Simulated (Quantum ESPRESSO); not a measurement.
# Li2O (Fm-3m): zone-centre phonons, part 3 of 4

Which modes does Li2O (Fm-3m) have at the zone centre?

Quantum ESPRESSO 7.5; DFT LDA, scalar-relativistic, plane waves, PseudoDojo norm-conserving pseudopotentials.

So far. Step 6 (Modes with the sum rule): The rule moves no optical mode by more than 0.1 cm⁻¹. Step 7 (The LO-TO splitting (1 0 0)): The field moves one mode, from 481 to 742 cm⁻¹; the others stay.

**9. Zone-centre response, volume × 0.94**

It starts from a fresh copy of the ground state of step 8.

File ph.in:

```
phonons
 &inputph
    prefix='x',
    outdir='./tmp',
    fildyn='s.dyn',
    tr2_ph=1.0d-18,
    epsil=.true.,
 /
0.000000000000 0.000000000000 0.000000000000
```

Command:

```console
OMP_NUM_THREADS=1 mpirun -n 4 ph.x -nk 4 -in ph.in > ph.out
```

What it wrote:

```text
[banners, grids, parts of the stress and lines that vanish by symmetry left out]
[banner, memory and clock lines left out]
Program PHONON v.7.5

     ./tmp/x.save/

     IMPORTANT: XC functional enforced from input :
     Exchange-correlation= PW
                           (   1   4   0   0   0   0   0)
     Any further DFT definition will be discarded
     Please, verify this is what you really want

     G-vector sticks info

     Reading collected, re-writing distributed wavefunctions in ./tmp/

     Number and degeneracy of irreps per q-point
       N         xq(1)         xq(2)         xq(3)   N irreps
       1   0.000000000   0.000000000   0.000000000       3
        3   3   3

     Calculation of q =    0.0000000   0.0000000   0.0000000

     phonons

     bravais-lattice index     =            2
     lattice parameter (alat)  =       8.3137  a.u.
     unit-cell volume          =     143.6536 (a.u.)^3
     number of atoms/cell      =            3
     number of atomic types    =            2
     kinetic-energy cut-off    =      92.0000  Ry
     charge density cut-off    =     368.0000  Ry
     convergence threshold     =      1.0E-18
     beta                      =       0.7000
     number of iterations used =            4
     Exchange-correlation= PW
                           (   1   4   0   0   0   0   0)

     celldm(1)=    8.31366  celldm(2)=    0.00000  celldm(3)=    0.00000
     celldm(4)=    0.00000  celldm(5)=    0.00000  celldm(6)=    0.00000

     crystal axes: (cart. coord. in units of alat)
               a(1) = ( -0.5000  0.0000  0.5000 )
               a(2) = (  0.0000  0.5000  0.5000 )
               a(3) = ( -0.5000  0.5000  0.0000 )

     reciprocal axes: (cart. coord. in units 2 pi/alat)
               b(1) = ( -1.0000 -1.0000  1.0000 )
               b(2) = (  1.0000  1.0000  1.0000 )
               b(3) = ( -1.0000  1.0000 -1.0000 )

     Atoms inside the unit cell:

     Cartesian axes

     site n.  atom      mass           positions (alat units)
        1  Li      6.9400   tau(    1) = (   -0.75000    0.75000    0.75000  )
        2  Li      6.9400   tau(    2) = (   -0.25000    0.25000    0.25000  )
        3  O      15.9990   tau(    3) = (    0.00000    0.00000    0.00000  )

     Computing dynamical matrix for
                    q = (   0.0000000   0.0000000   0.0000000 )

     49 Sym.Ops. (with q -> -q+G )

     G cutoff =  644.2767  (  17153 G-vectors)     FFT grid: ( 36, 36, 36)
     number of k points=    29
                       cart. coord. in units 2pi/alat
        k(    1) = (   0.0000000   0.0000000   0.0000000), wk =   0.0039062
        k(    2) = (  -0.1250000   0.1250000  -0.1250000), wk =   0.0312500
        k(    3) = (  -0.2500000   0.2500000  -0.2500000), wk =   0.0312500
        [... further k-points left out ...]

     PseudoPot. # 1 for Li read from file:
     ./pseudo/Li.upf
     Pseudo is Norm-conserving, Zval =  3.0
     Using radial grid of 1944 points,  4 beta functions with:
                l(1) =   0
                l(2) =   0
                l(3) =   1
                l(4) =   1

     PseudoPot. # 2 for O  read from file:
     ./pseudo/O.upf
     Pseudo is Norm-conserving + core correction, Zval =  6.0
     Using radial grid of  926 points,  5 beta functions with:
                l(1) =   0
                l(2) =   0
                l(3) =   1
                l(4) =   1
                l(5) =   2

     Mode symmetry, O_h (m-3m)  point group:

     Electric field:
     Dielectric constant
     Born effective charges as d Force / d E

     Atomic displacements:
     There are    3 irreducible representations

     Representation     1      3 modes -  To be done

     Representation     2      3 modes -  To be done

     Representation     3      3 modes -  To be done

     Alpha used in Ewald sum =   2.8000

     Electric Fields Calculation

      iter #   1   av.it.:   5.6
      thresh= 1.000E-02 alpha_mix =  0.700 |ddv_scf|^2 =  1.426E-08

      iter #   2   av.it.:  10.3
      thresh= 1.194E-05 alpha_mix =  0.700 |ddv_scf|^2 =  1.337E-10

      iter #   3   av.it.:  10.5
      thresh= 1.156E-06 alpha_mix =  0.700 |ddv_scf|^2 =  8.827E-12

      iter #   4   av.it.:  10.5
      thresh= 2.971E-07 alpha_mix =  0.700 |ddv_scf|^2 =  1.393E-13

      iter #   5   av.it.:  10.2
      thresh= 3.732E-08 alpha_mix =  0.700 |ddv_scf|^2 =  7.662E-17

      iter #   6   av.it.:  10.4
      thresh= 8.753E-10 alpha_mix =  0.700 |ddv_scf|^2 =  2.636E-19

     End of electric fields calculation

          Dielectric constant in cartesian axis

          (       2.888469634      -0.000000000      -0.000000000 )
          (      -0.000000000       2.888469634       0.000000000 )
          (       0.000000000       0.000000000       2.888469634 )

          Effective charges (d Force / dE) in cartesian axis without acoustic sum rule applied (asr)

           atom    1  Li    Mean Z*:        0.87869
      Ex  (        0.87869        0.00000        0.00000 )
      Ey  (       -0.00000        0.87869       -0.00000 )
      Ez  (        0.00000       -0.00000        0.87869 )
           atom    2  Li    Mean Z*:        0.87869
      Ex  (        0.87869        0.00000        0.00000 )
      Ey  (        0.00000        0.87869       -0.00000 )
      Ez  (        0.00000       -0.00000        0.87869 )
           atom    3  O     Mean Z*:       -1.75699
      Ex  (       -1.75699        0.00000        0.00000 )
      Ey  (        0.00000       -1.75699        0.00000 )
      Ez  (        0.00000        0.00000       -1.75699 )

          Effective charges Sum: Mean:        0.00039
              0.00039        0.00000        0.00000
              0.00000        0.00039       -0.00000
              0.00000       -0.00000        0.00039

          Effective charges (d Force / dE) in cartesian axis with asr applied:
           atom    1  Li    Mean Z*:        0.87856
      E*x (        0.87856       -0.00000        0.00000 )
      E*y (       -0.00000        0.87856        0.00000 )
      E*z (        0.00000        0.00000        0.87856 )
           atom    2  Li    Mean Z*:        0.87856
      E*x (        0.87856       -0.00000        0.00000 )
      E*y (       -0.00000        0.87856       -0.00000 )
      E*z (       -0.00000       -0.00000        0.87856 )
           atom    3  O     Mean Z*:       -1.75712
      E*x (       -1.75712        0.00000       -0.00000 )
      E*y (        0.00000       -1.75712        0.00000 )
      E*z (       -0.00000        0.00000       -1.75712 )

     Representation #   1 modes #   1   2   3

     Self-consistent Calculation

      iter #   1   av.it.:   5.6
      thresh= 1.000E-02 alpha_mix =  0.700 |ddv_scf|^2 =  2.224E-07

      iter #   2   av.it.:  10.4
      thresh= 4.716E-05 alpha_mix =  0.700 |ddv_scf|^2 =  4.980E-09

      iter #   3   av.it.:  10.6
      thresh= 7.057E-06 alpha_mix =  0.700 |ddv_scf|^2 =  1.172E-11

      iter #   4   av.it.:  10.7
      thresh= 3.424E-07 alpha_mix =  0.700 |ddv_scf|^2 =  3.025E-14

      iter #   5   av.it.:  10.2
      thresh= 1.739E-08 alpha_mix =  0.700 |ddv_scf|^2 =  3.195E-16

      iter #   6   av.it.:  10.4
      thresh= 1.787E-09 alpha_mix =  0.700 |ddv_scf|^2 =  5.154E-18

      iter #   7   av.it.:  10.9
      thresh= 2.270E-10 alpha_mix =  0.700 |ddv_scf|^2 =  2.619E-21

     End of self-consistent calculation

     Convergence has been achieved

     Representation #   2 modes #   4   5   6

     Self-consistent Calculation

      iter #   1   av.it.:   6.7
      thresh= 1.000E-02 alpha_mix =  0.700 |ddv_scf|^2 =  1.064E-06

[...]
End of self-consistent calculation

     Convergence has been achieved

     Representation #   3 modes #   7   8   9

     Self-consistent Calculation

      iter #   1   av.it.:   5.3
      thresh= 1.000E-02 alpha_mix =  0.700 |ddv_scf|^2 =  1.277E-07

      iter #   2   av.it.:  10.6
      thresh= 3.573E-05 alpha_mix =  0.700 |ddv_scf|^2 =  4.272E-09

      iter #   3   av.it.:  10.8
      thresh= 6.536E-06 alpha_mix =  0.700 |ddv_scf|^2 =  1.510E-11

      iter #   4   av.it.:  11.2
      thresh= 3.886E-07 alpha_mix =  0.700 |ddv_scf|^2 =  3.234E-13

      iter #   5   av.it.:  10.8
      thresh= 5.687E-08 alpha_mix =  0.700 |ddv_scf|^2 =  2.083E-15

      iter #   6   av.it.:  11.0
      thresh= 4.564E-09 alpha_mix =  0.700 |ddv_scf|^2 =  7.001E-18

      iter #   7   av.it.:  11.1
      thresh= 2.646E-10 alpha_mix =  0.700 |ddv_scf|^2 =  3.702E-19

     End of self-consistent calculation

     Convergence has been achieved

     Number of q in the star =    1
     List of q in the star:
          1   0.000000000   0.000000000   0.000000000

          Dielectric constant in cartesian axis

          (       2.888469634      -0.000000000      -0.000000000 )
          (      -0.000000000       2.888469634       0.000000000 )
          (       0.000000000       0.000000000       2.888469634 )

          Effective charges (d Force / dE) in cartesian axis without acoustic sum rule applied (asr)

           atom    1  Li    Mean Z*:        0.87869
      Ex  (        0.87869        0.00000        0.00000 )
      Ey  (       -0.00000        0.87869       -0.00000 )
      Ez  (        0.00000       -0.00000        0.87869 )
           atom    2  Li    Mean Z*:        0.87869
      Ex  (        0.87869        0.00000        0.00000 )
      Ey  (        0.00000        0.87869       -0.00000 )
      Ez  (        0.00000       -0.00000        0.87869 )
           atom    3  O     Mean Z*:       -1.75699
      Ex  (       -1.75699        0.00000        0.00000 )
      Ey  (        0.00000       -1.75699        0.00000 )
      Ez  (        0.00000        0.00000       -1.75699 )

          Effective charges Sum: Mean:        0.00039
              0.00039        0.00000        0.00000
              0.00000        0.00039       -0.00000
              0.00000       -0.00000        0.00039

          Effective charges (d Force / dE) in cartesian axis with asr applied:
           atom    1  Li    Mean Z*:        0.87856
      E*x (        0.87856       -0.00000        0.00000 )
      E*y (       -0.00000        0.87856        0.00000 )
      E*z (        0.00000        0.00000        0.87856 )
           atom    2  Li    Mean Z*:        0.87856
      E*x (        0.87856       -0.00000        0.00000 )
      E*y (       -0.00000        0.87856       -0.00000 )
      E*z (       -0.00000       -0.00000        0.87856 )
           atom    3  O     Mean Z*:       -1.75712
      E*x (       -1.75712        0.00000       -0.00000 )
      E*y (        0.00000       -1.75712        0.00000 )
      E*z (       -0.00000        0.00000       -1.75712 )

     Diagonalizing the dynamical matrix

     q = (    0.000000000   0.000000000   0.000000000 )

 **************************************************************************
     freq (    1) =       0.044011 [THz] =       1.468063 [cm-1]
     freq (    2) =       0.044011 [THz] =       1.468063 [cm-1]
     freq (    3) =       0.044011 [THz] =       1.468063 [cm-1]
     freq (    4) =      16.095109 [THz] =     536.875051 [cm-1]
     freq (    5) =      16.095109 [THz] =     536.875051 [cm-1]
     freq (    6) =      16.095109 [THz] =     536.875051 [cm-1]
     freq (    7) =      18.088970 [THz] =     603.383084 [cm-1]
     freq (    8) =      18.088970 [THz] =     603.383084 [cm-1]
     freq (    9) =      18.088970 [THz] =     603.383084 [cm-1]
 **************************************************************************

     Mode symmetry, O_h (m-3m)  point group:

     freq (   1-   3) =          1.5  [cm-1]   --> T_1u G_15  G_4- I
     freq (   4-   6) =        536.9  [cm-1]   --> T_1u G_15  G_4- I
     freq (   7-   9) =        603.4  [cm-1]   --> T_2g G_25' G_5+ R
```

Wall time 50 s (4 MPI ranks of Arm Neoverse V1, shared host); 3.3 min of CPU time.

Read from the output:

```yaml
miss_of_the_charge_sum_rule: 3.90e-4 e
largest_acoustic_frequency_at_the_zone_centre_before_the_sum_rule: 1.47 cm⁻¹
highest_optical_zone_centre_mode_no_lo_to_term: 603.4 cm⁻¹
lowest_optical_zone_centre_mode: 536.9 cm⁻¹
mean_high_frequency_dielectric_constant: 2.889
largest_born_charge_in_size_third_of_the_trace: 1.757 e
```

Born charge (rows field, columns displacement), before the sum rule (e), principal values of the symmetric part by kind of site:

| atom | atoms with these values | low | middle | high | mean |
| --- | --- | --- | --- | --- | --- |
| Li1 | 2 | 0.88 | 0.88 | 0.88 | 0.88 |
| O3 | 1 | -1.76 | -1.76 | -1.76 | -1.76 |

In full for Li1:

```
0.88 0.00 0.00
0.00 0.88 0.00
0.00 0.00 0.88
```

High-frequency dielectric tensor:

```
2.89 0.00 0.00
0.00 2.89 0.00
0.00 0.00 2.89
```

The highest optical mode without the LO-TO term lies at 603.4 cm⁻¹, and the lowest at 536.9 cm⁻¹.

**10. Self-consistent run for the response, volume × 0.97**

File scf.in:

```
 &control
    calculation='scf',
    prefix='x',
    outdir='./tmp',
    pseudo_dir='./pseudo',
    tprnfor=.true.,
    tstress=.true.,
 /
 &system
    ibrav=2,
    celldm(1)=8.40117723,
    nat=3,
    ntyp=2,
    ecutwfc=92.0,
    occupations='fixed',
    nbnd=8,
 /
 &electrons
    conv_thr=1.0d-12,
    mixing_beta=0.7,
    electron_maxstep=100,
 /
ATOMIC_SPECIES
 Li      6.9400  Li.upf
 O      15.9990  O.upf
ATOMIC_POSITIONS crystal
 Li     0.750000000   0.750000000   0.750000000
 Li     0.250000000   0.250000000   0.250000000
 O      0.000000000   0.000000000   0.000000000
K_POINTS automatic
 8 8 8 0 0 0
```

Command:

```console
OMP_NUM_THREADS=1 mpirun -n 4 pw.x -nk 4 -in scf.in > scf.out
```

What it wrote:

```text
[banners, grids, parts of the stress and lines that vanish by symmetry left out]
[banner, memory and clock lines left out]
Program PWSCF v.7.5

[...]
kinetic-energy cutoff     =      92.0000  Ry
     charge density cutoff     =     368.0000  Ry
     scf convergence threshold =      1.0E-12
[...]
Exchange-correlation= SLA  PW   NOGX NOGC
                           (   1   4   0   0   0   0   0)
[...]
48 Sym. Ops., with inversion, found
[...]
number of k points=    29
[...]
End of self-consistent calculation
[...]
highest occupied, lowest unoccupied level (ev):     3.2472    8.2857
!    total energy              =     -61.75361200 Ry
[...]
convergence has been achieved in  11 iterations
[...]
atom    1 type  1   force =    -0.00000000    0.00000000   -0.00000000
     atom    2 type  1   force =     0.00000000   -0.00000000    0.00000000
     atom    3 type  2   force =     0.00000000    0.00000000   -0.00000000
     Total force =     0.000000     Total SCF correction =     0.000000
[...]
total   stress  (Ry/bohr**3)                   (kbar)     P=       30.48
[...]
XML data file, charge density, pseudopotentials, collected wavefunctions
```

Run time: 3.6 s. Hardware: 4 MPI ranks.

Numbers from this step:

```
volume per atom   : 7.322 Å³
pressure          : 3.048 GPa
gap on the k-mesh : 5.039 eV
```

**11. Linear response at Γ, volume × 0.97**

It starts from a fresh copy of the ground state of step 10.

ph.in is that of step 9.

Command:

```console
OMP_NUM_THREADS=1 mpirun -n 4 ph.x -nk 4 -in ph.in > ph.out
```

What it wrote:

```text
[banners, grids, parts of the stress and lines that vanish by symmetry left out]
[banner, memory and clock lines left out]
Program PHONON v.7.5

[...]
Exchange-correlation= PW
                           (   1   4   0   0   0   0   0)
[...]
kinetic-energy cut-off    =      92.0000  Ry
     charge density cut-off    =     368.0000  Ry
     convergence threshold     =      1.0E-18
[...]
Exchange-correlation= PW
                           (   1   4   0   0   0   0   0)
[...]
q = (   0.0000000   0.0000000   0.0000000 )
     49 Sym.Ops. (with q -> -q+G )
     G cutoff =  657.9129  (  17573 G-vectors)     FFT grid: ( 40, 40, 40)
     number of k points=    29
[...]
Mode symmetry, O_h (m-3m)  point group:
[...]
Dielectric constant
[...]
End of electric fields calculation
          Dielectric constant in cartesian axis
          (       2.892204836       0.000000000       0.000000000 )
[...]
Effective charges Sum: Mean:        0.00041
[...]
Effective charges (d Force / dE) in cartesian axis with asr applied:
           atom    1  Li    Mean Z*:        0.88380
[...]
atom    2  Li    Mean Z*:        0.88380
[...]
atom    3  O     Mean Z*:       -1.76761
[...]
q = (    0.000000000   0.000000000   0.000000000 )
[...]
freq (    1) =       0.082501 [THz] =       2.751926 [cm-1]
     freq (    2) =       0.082501 [THz] =       2.751926 [cm-1]
     freq (    3) =       0.082501 [THz] =       2.751926 [cm-1]
     freq (    4) =      15.236908 [THz] =     508.248530 [cm-1]
     freq (    5) =      15.236908 [THz] =     508.248530 [cm-1]
     freq (    6) =      15.236908 [THz] =     508.248530 [cm-1]
     freq (    7) =      17.461634 [THz] =     582.457401 [cm-1]
     freq (    8) =      17.461634 [THz] =     582.457401 [cm-1]
     freq (    9) =      17.461634 [THz] =     582.457401 [cm-1]
[...]
Mode symmetry, O_h (m-3m)  point group:
     freq (   1-   3) =          2.8  [cm-1]   --> T_1u G_15  G_4- I
     freq (   4-   6) =        508.2  [cm-1]   --> T_1u G_15  G_4- I
     freq (   7-   9) =        582.5  [cm-1]   --> T_2g G_25' G_5+ R
```

The job ended after 60 s (4 MPI ranks; 4 min of CPU time).

This step gave:

* miss of the charge sum rule: 4.10e-4 e
* largest acoustic frequency at the zone centre before the sum rule: 2.75 cm⁻¹
* highest optical zone-centre mode (no LO-TO term): 582.5 cm⁻¹
* lowest optical zone-centre mode: 508.2 cm⁻¹
* mean high-frequency dielectric constant: 2.892
* largest Born charge in size (third of the trace): 1.768 e

Born charge (rows field, columns displacement), before the sum rule (e), principal values of the symmetric part by kind of site:

| atom | atoms with these values | low | middle | high | mean |
| --- | --- | --- | --- | --- | --- |
| Li1 | 2 | 0.88 | 0.88 | 0.88 | 0.88 |
| O3 | 1 | -1.77 | -1.77 | -1.77 | -1.77 |

In full for O3:

```
-1.77  0.00  0.00
 0.00 -1.77  0.00
 0.00  0.00 -1.77
```

The highest optical mode without the LO-TO term lies at 582.5 cm⁻¹, -20.9 from the run before, and the lowest at 508.2 cm⁻¹.

**12. Self-consistent run for the response, volume × 1.03**

scf.in: that of step 10 with these lines changed.

```diff
@@ -10,3 +10,3 @@
     ibrav=2,
-    celldm(1)=8.40117723,
+    celldm(1)=8.57094372,
     nat=3,
```

Command:

```console
OMP_NUM_THREADS=1 mpirun -n 4 pw.x -nk 4 -in scf.in > scf.out
```

What it wrote:

```text
[banners, grids, parts of the stress and lines that vanish by symmetry left out]
[banner, memory and clock lines left out]
Program PWSCF v.7.5

[...]
kinetic-energy cutoff     =      92.0000  Ry
     charge density cutoff     =     368.0000  Ry
     scf convergence threshold =      1.0E-12
[...]
Exchange-correlation= SLA  PW   NOGX NOGC
                           (   1   4   0   0   0   0   0)
[...]
48 Sym. Ops., with inversion, found
[...]
number of k points=    29
[...]
End of self-consistent calculation
[...]
highest occupied, lowest unoccupied level (ev):     2.8061    7.7365
!    total energy              =     -61.75365784 Ry
[...]
convergence has been achieved in  13 iterations
[...]
atom    1 type  1   force =     0.00000000    0.00000000    0.00000000
     atom    2 type  1   force =    -0.00000000    0.00000000   -0.00000000
     atom    3 type  2   force =    -0.00000000   -0.00000000    0.00000000
     Total force =     0.000000     Total SCF correction =     0.000000
[...]
total   stress  (Ry/bohr**3)                   (kbar)     P=      -26.31
[...]
XML data file, charge density, pseudopotentials, collected wavefunctions
```

Run time: 4.1 s. Hardware: 4 MPI ranks.

Numbers from this step:

```yaml
volume_per_atom: 7.775 Å³
pressure: -2.631 GPa
gap_on_the_k_mesh: 4.930 eV
```

(Continued in part 4 of 4.)

[Host names and launcher messages were left out of these logs when they were recorded.]

[Logs are printed without paths, hosts, clocks, repeated set-up lines and the standing remarks that a program may print on its own settings, such as how far it seeks lower states.]

[Hosts, paths, dates, database ids (printed as entryN), source tags and the programs' standing remarks are cut or masked in the printed files.]
